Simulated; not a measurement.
# Eu (Im-3m, 1 atom in the cell): relaxing the cell for a phonon run

Wanted: the relaxed cell of Eu (Im-3m, 1 atom in the cell).

Program: an electronic-structure code. Level of theory: DFT PBE, scalar-relativistic, plane waves, PAW. Results are calculated unless marked as measured.

Report form: the programs' logs are mostly left out.

The database entry behind the starting cell differs from later determinations by our own check (about 0.5 % long), so it need not match the best structure at ambient conditions.

In doubt: warnings of the run leave room for a lower electronic state (steps 3, 4), so energies may not be the lowest and differences between runs may mislead.

## (1) The starting structure

The structure is cubic, space group Im-3m (No. 229). The conventional cell has a = 4.606 Å, b = 4.606 Å, c = 4.606 Å, α = 90.00°, β = 90.00°, γ = 90.00°. Nearest to Eu lie 8 Eu at 3.99 Å.

## (2) A magnetic order at the starting cell, 1 atoms

Phonons depend on the magnetic state, so simple orders are compared first, at the starting cell. This run starts ferromagnetic.

Contents of input.yaml:

```yaml
crystal:
  lattice:
    - [-2.303, 2.303, 2.303]
    - [2.303, -2.303, 2.303]
    - [2.303, 2.303, -2.303]
  atoms:
    - { symbol: Eu, position: [0.0, 0.0, 0.0], spin: 7.0 }
kpoints:
  mp_grid: { grid: [10, 10, 10] }
hamiltonian:
  xc: pbe
scf:
  occupations: { method: gaussian, width: 0.05 }
  max_iter: 100
output:
  forces: true
  stress: true
  eigenvalues: true
  populations: true
magnetization:
  spin_polarized: true
```

Run with:

```
$ dft run input.yaml --threads 4 --pin off --max-ram 14336MiB --backend cpu --events-out ev --progress --plain --runs-dir out
```

Elapsed: 6.5 s, on 4 threads of Intel Xeon Platinum 8259CL at 2.50GHz (Skylake/Cascade Lake), shared host; peak memory 0.44 GiB; 12 s of CPU time.

This step gave:

- magnetization: 7.411 μB
- absolute magnetization: 7.411 μB
- site moments: 7.117 μB
- pressure: -1.570 GPa
- volume per atom: 48.86 Å³
- gap on the k-mesh: 0 eV

The cell carries a net spin moment of 7.41 μB and an absolute one of 7.41 μB.

## (3) A magnetic order at the starting cell, 2 atoms

Phonons depend on the magnetic state, so simple orders are compared first, at the starting cell. This run starts antiferromagnetic, q = (0.5, 0.5, 0.5).

System of this step: Eu (Im-3m, 2 atoms in the cell). It takes space group Im-3m (No. 229, cubic). The conventional cell has a = 4.606 Å, b = 4.606 Å, c = 4.606 Å, α = 90.00°, β = 90.00°, γ = 90.00°. Eu has 8 Eu at 3.99 Å nearest.

input.yaml, the sections that differ from step 2:

```yaml
crystal:
  lattice:
    - [0.0, 0.0, -4.606]
    - [0.0, -4.606, 0.0]
    - [-4.606, 0.0, 0.0]
  atoms:
    - { symbol: Eu, position: [0.5, 0.5, 0.5], spin: -7.0 }
    - { symbol: Eu, position: [0.0, 0.0, 0.0], spin: 7.0 }
kpoints:
  mp_grid: { grid: [6, 6, 6] }
# hamiltonian, scf, output, magnetization: as in step 2
```

Wall time 6.8 s (4 threads); peak memory 0.55 GiB; 13 s of CPU time.

This step gave:

```yaml
absolute_magnetization: 14.00 μB
site_moments: -6.946, 6.946 μB
pressure: -1.413 GPa
```

The cell carries a net spin moment of 0.00 μB and an absolute one of 14.00 μB, so the moments cancel.

## (4) A magnetic order at the starting cell, 2 atoms (run 2)

Phonons depend on the magnetic state, so simple orders are compared first, at the starting cell. This run starts antiferromagnetic, q = (0, 0, 0.5).

input.yaml, the sections that differ from step 3:

```yaml
crystal:
  lattice:
    - [-2.303, 2.303, 2.303]
    - [2.303, -2.303, 2.303]
    - [4.606, 4.606, 0.0]
  atoms:
    - { symbol: Eu, position: [0.0, 0.0, 0.0], spin: 7.0 }
    - { symbol: Eu, position: [0.5, 0.5, 0.5], spin: -7.0 }
kpoints:
  mp_grid: { grid: [8, 8, 6] }
# hamiltonian, scf, output, magnetization: as in step 3
```

Wall time 11 s (4 threads); peak memory 0.73 GiB; 42 s of CPU time.

The cell carries a net spin moment of 0.00 μB and an absolute one of 14.36 μB, so the moments cancel.

## (5) The orders compared

An antiferromagnetic start is carried into the relaxation if it ends more than 3 meV per atom below the ferromagnetic start.

Numbers from this step:

```
start carried on : ferromagnetic
```

Orders, by row:

```tsv
starting order	atoms	energy from the first start (meV/atom)	largest moment (μB)	gap on mesh (eV)	net moment of the cell (μB)	order kept
ferromagnetic	1	0	7.12	0	7.41	yes
antiferromagnetic, q = (0.5, 0.5, 0.5)	2	31.8	6.95	0	0	yes
antiferromagnetic, q = (0, 0, 0.5)	2	7.9	7.02	0	0	yes
```

The start carried on is the ferromagnetic one.

## (6) Probe on a coarse mesh

A quick single point on a coarse mesh tells whether the cell has a gap and how far it is from rest, which sets the k mesh and smearing that follow.

System of this step: Eu (Im-3m, 1 atom in the cell). The structure is cubic, space group Im-3m (No. 229). Conventional cell: a = 4.606 Å, b = 4.606 Å, c = 4.606 Å, α = 90.00°, β = 90.00°, γ = 90.00°. Nearest to Eu lie 8 Eu at 3.99 Å.

input.yaml, the sections that differ from step 4:

```yaml
crystal:
  lattice:
    - [-2.303, 2.303, 2.303]
    - [2.303, -2.303, 2.303]
    - [2.303, 2.303, -2.303]
  atoms:
    - { symbol: Eu, position: [0.0, 0.0, 0.0], spin: 7.0 }
kpoints:
  mp_grid: { grid: [6, 6, 6] }
scf:
  occupations: { method: gaussian, width: 0.1 }
  lower_state_search: "off"
# hamiltonian, output, magnetization: as in step 4
```

Wall time 1.1 s (4 threads); peak memory 0.36 GiB.

This step gave:

* magnetization: 7.493 μB
* absolute magnetization: 7.493 μB
* site moments: 7.156 μB
* pressure: -1.624 GPa

The coarse mesh shows no gap and a pressure of -1.6 GPa.

## (7) Relaxation

The cell and atoms are relaxed, since residual forces and stress would shift the frequencies.

input.yaml, the sections that differ from step 6:

```yaml
crystal:
  lattice:
    - [-2.303, 2.303, 2.303]
    - [2.303, -2.303, 2.303]
    - [2.303, 2.303, -2.303]
  atoms:
    - { symbol: Eu, position: [0.0, 0.0, 0.0], spin: 7.87 }
kpoints:
  mp_grid: { grid: [14, 14, 14] }
scf:
  occupations: { method: gaussian, width: 0.1 }
relax:
  adjacent_minimum: "off"
  f_tol: 0.005
  max_steps: 80
  cell: { stress_tol: 0.05 }
# hamiltonian, output, magnetization: as in step 6
```

Wall time 19 s (4 threads); peak memory 0.55 GiB.

Relaxation path:

```tsv
step	energy less that of the first step (eV)	largest force component (eV/Å)	pressure (GPa)	volume (Å³)
1	0.0000	0.0000	-1.56	48.86
2	-0.0179	0.0000	-1.20	46.89
3	-0.0387	0.0000	0.31	41.33
4	-0.0391	0.0000	-0.02	42.31
5*	-0.0363	0.0000	-0.06	42.31
6	-0.0364	0.0000	-0.01	42.15
7*	-0.0364	0.0000	-0.01	42.15
```

Relaxation steps marked * repeat the geometry before them on a plane-wave basis chosen anew for their cell, so energy and pressure can jump there.

```tsv
conventional cell, symmetrised	before	after	change
a (Å)	4.606	4.385	-4.8 %
b (Å)	4.606	4.385	-4.8 %
c (Å)	4.606	4.385	-4.8 %
volume (Å³/atom)	48.86	42.15	-13.7 %
```

The relaxed structure:

```cif
data_structure
_symmetry_space_group_name_H-M 'P 1'
_symmetry_Int_Tables_number 1
_cell_length_a 3.7973
_cell_length_b 3.7973
_cell_length_c 3.7973
_cell_angle_alpha 109.471
_cell_angle_beta 109.471
_cell_angle_gamma 109.471
_cell_volume 42.15
loop_
_atom_site_label
_atom_site_type_symbol
_atom_site_fract_x
_atom_site_fract_y
_atom_site_fract_z
_atom_site_occupancy
Eu1 Eu 0.00000 0.00000 0.00000 1
```

This step gave:

| Property | Result |
| --- | --- |
| magnetization | 7.254 μB |
| absolute magnetization | 7.254 μB |
| site moments | 7.010 μB |
| pressure | -0.007577 GPa |
| volume per atom | 42.15 Å³ |

In this step the volume went from 48.86 to 42.15 Å³/atom.

## (8) Relaxation

The relaxation is repeated from its end on the same settings, as a check that it has come to rest.

input.yaml, the sections that differ from step 7:

```yaml
crystal:
  lattice:
    - [-2.1923803879, 2.1923803879, 2.1923803879]
    - [2.1923803879, -2.1923803879, 2.1923803879]
    - [2.1923803879, 2.1923803879, -2.1923803879]
  atoms:
    - { symbol: Eu, position: [0.0, 0.0, 0.0], spin: 7.71 }
# kpoints, hamiltonian, scf, output, magnetization, relax: as in step 7
```

It took 10 s on 4 threads; peak memory 0.51 GiB; 24 s of CPU time.

Little changed from the start: no atom moved by 0.005 Å and no cell edge by 0.1 %.

Numbers from this step:

- pressure: -0.007573 GPa

In this step the volume went from 42.15 to 42.15 Å³/atom.

## (9) Tight relaxation

Phonons need a cell at rest on their own settings, so the relaxation is repeated with tight tolerances on forces and stress on the k mesh and occupations of the first response run.

input.yaml, the sections that differ from step 8:

```yaml
kpoints:
  mp_grid: { grid: [16, 16, 16] }
scf:
  occupations: { method: gaussian, width: 0.15 }
relax:
  adjacent_minimum: "off"
  f_tol: 0.001
  max_steps: 60
  cell: { stress_tol: 0.01 }
# crystal, hamiltonian, output, magnetization: as in step 8
```

Elapsed: 11 s, on 4 threads; peak memory 0.56 GiB.

Little changed from the start: no atom moved by 0.005 Å and no cell edge by 0.1 %.

This step gave:

| Property | Result |
| --- | --- |
| magnetization | 7.276 μB |
| absolute magnetization | 7.276 μB |
| site moments | 7.020 μB |
| pressure | 0.008136 GPa |
| volume per atom | 42.17 Å³ |

The forces vanish by symmetry and the pressure is 0.008 GPa, within the tolerances set. The cell now holds 42.17 Å³/atom.

## (10) Results

```
space group after relaxation (within 0.01 Å) : Im-3m
lattice constant a                           : 4.385 Å
lattice constant b                           : 4.385 Å
lattice constant c                           : 4.385 Å
volume per atom                              : 42.2 Å³
```

The forces vanish by symmetry and the pressure is 0.008 GPa, within the tolerances set. The cell now holds 42.17 Å³/atom. The relaxation keeps the symmetry of its start, so it says nothing on stability against lower symmetry. The magnetic state is the one that the run reached from its starting moments; a lower one was not ruled out. The 4f shell is treated without a U, so valence and screening may be off. Spin-orbit coupling is left out, which can matter for the heavy elements here.

[Logs are printed without paths, hosts, clocks, repeated set-up lines and the standing remarks that a program may print on its own settings, such as how far it seeks lower states.]

[Hosts, paths, dates, database ids (printed as entryN), source tags and the programs' standing remarks are cut or masked in the printed files.]
